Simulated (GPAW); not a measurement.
All by GPAW, LDA, RPA, without spin-orbit coupling, without spin polarisation; meshes and broadenings differ.

Question: Order these by electronic dielectric constant ε∞ (mean of the axes), highest first.
A. LiF (Fm-3m), 8.2 Å³ an atom
B. BaF2 (Fm-3m), 19.9 Å³ an atom
C. LiBr (Fm-3m), 20.8 Å³ an atom
D. NaF (Fm-3m), 12.5 Å³ an atom

Answer: C (3.27), B (2.30), A (1.99), D (1.82).

For reference: LiF, ε∞ = 1.99 along the first axis, strongest peak along the first axis at 21.44 eV; BaF2, ε∞ = 2.30 along the first axis, strongest peak along the first axis at 9.68 eV; NaF, ε∞ = 1.82 along the first axis, strongest peak along the first axis at 13.47 eV; LiBr, ε∞ = 3.27 along the first axis, strongest peak along the first axis at 7.49 eV.

Wall times in the study that this comes from, which may hold more runs than are used here (GPAW, LDA), on shared hosts:

| run | formula | atoms | k-mesh | cutoff | local-field cutoff | hardware | runs | wall time |
| --- | --- | --- | --- | --- | --- | --- | --- | --- |
| SCF | LiF | 2 | 10×10×10 | 450 eV | – | 1 thread of Arm Neoverse V1 | 1 | 3.9 s |
| states at fixed density | LiF | 2 | 16×16×16 | 450 eV | – | 1 thread of Arm Neoverse V1 | 1 | 16 s |
| dielectric function | LiF | 2 | 16×16×16 | 450 eV | 80 eV | 1 thread of Arm Neoverse V1 | 1 | 4.1 s |
| SCF | BaF2 | 3 | 6×6×6 | 500 eV | – | 1 thread of Arm Neoverse V1 | 7 | 7.5 to 8.3 s each |
| states at fixed density | BaF2 | 3 | 8×8×8 | 500 eV | – | 1 thread of Arm Neoverse V1 | 7 | 52 to 58 s each |
| dielectric function | BaF2 | 3 | 8×8×8 | 500 eV | 50 eV | 1 thread of Arm Neoverse V1 | 1 | 10 s |
| SCF | NaF | 2 | 8×8×8 | 400 eV | – | 1 thread of Arm Neoverse V2 | 1 | 3.1 s |
| states at fixed density | NaF | 2 | 16×16×16 | 400 eV | – | 1 thread of Arm Neoverse V2 | 1 | 21 s |
| dielectric function | NaF | 2 | 16×16×16 | 400 eV | 50 eV | 1 thread of Arm Neoverse V2 | 1 | 4.9 s |
| SCF | LiBr | 2 | 7×7×7 | 450 eV | – | 1 thread of Arm Neoverse V1 | 1 | 2.9 s |
| states at fixed density | LiBr | 2 | 16×16×16 | 450 eV | – | 1 thread of Arm Neoverse V1 | 1 | 55 s |
| dielectric function | LiBr | 2 | 16×16×16 | 450 eV | 50 eV | 1 thread of Arm Neoverse V1 | 1 | 7.8 s |
| states at fixed density | LiBr | 2 | 8×8×8 | 450 eV | – | 1 thread of Arm Neoverse V1 | 1 | 12 s |

Each time is that of one step. Some steps read the files of earlier runs, which need not all be listed here.
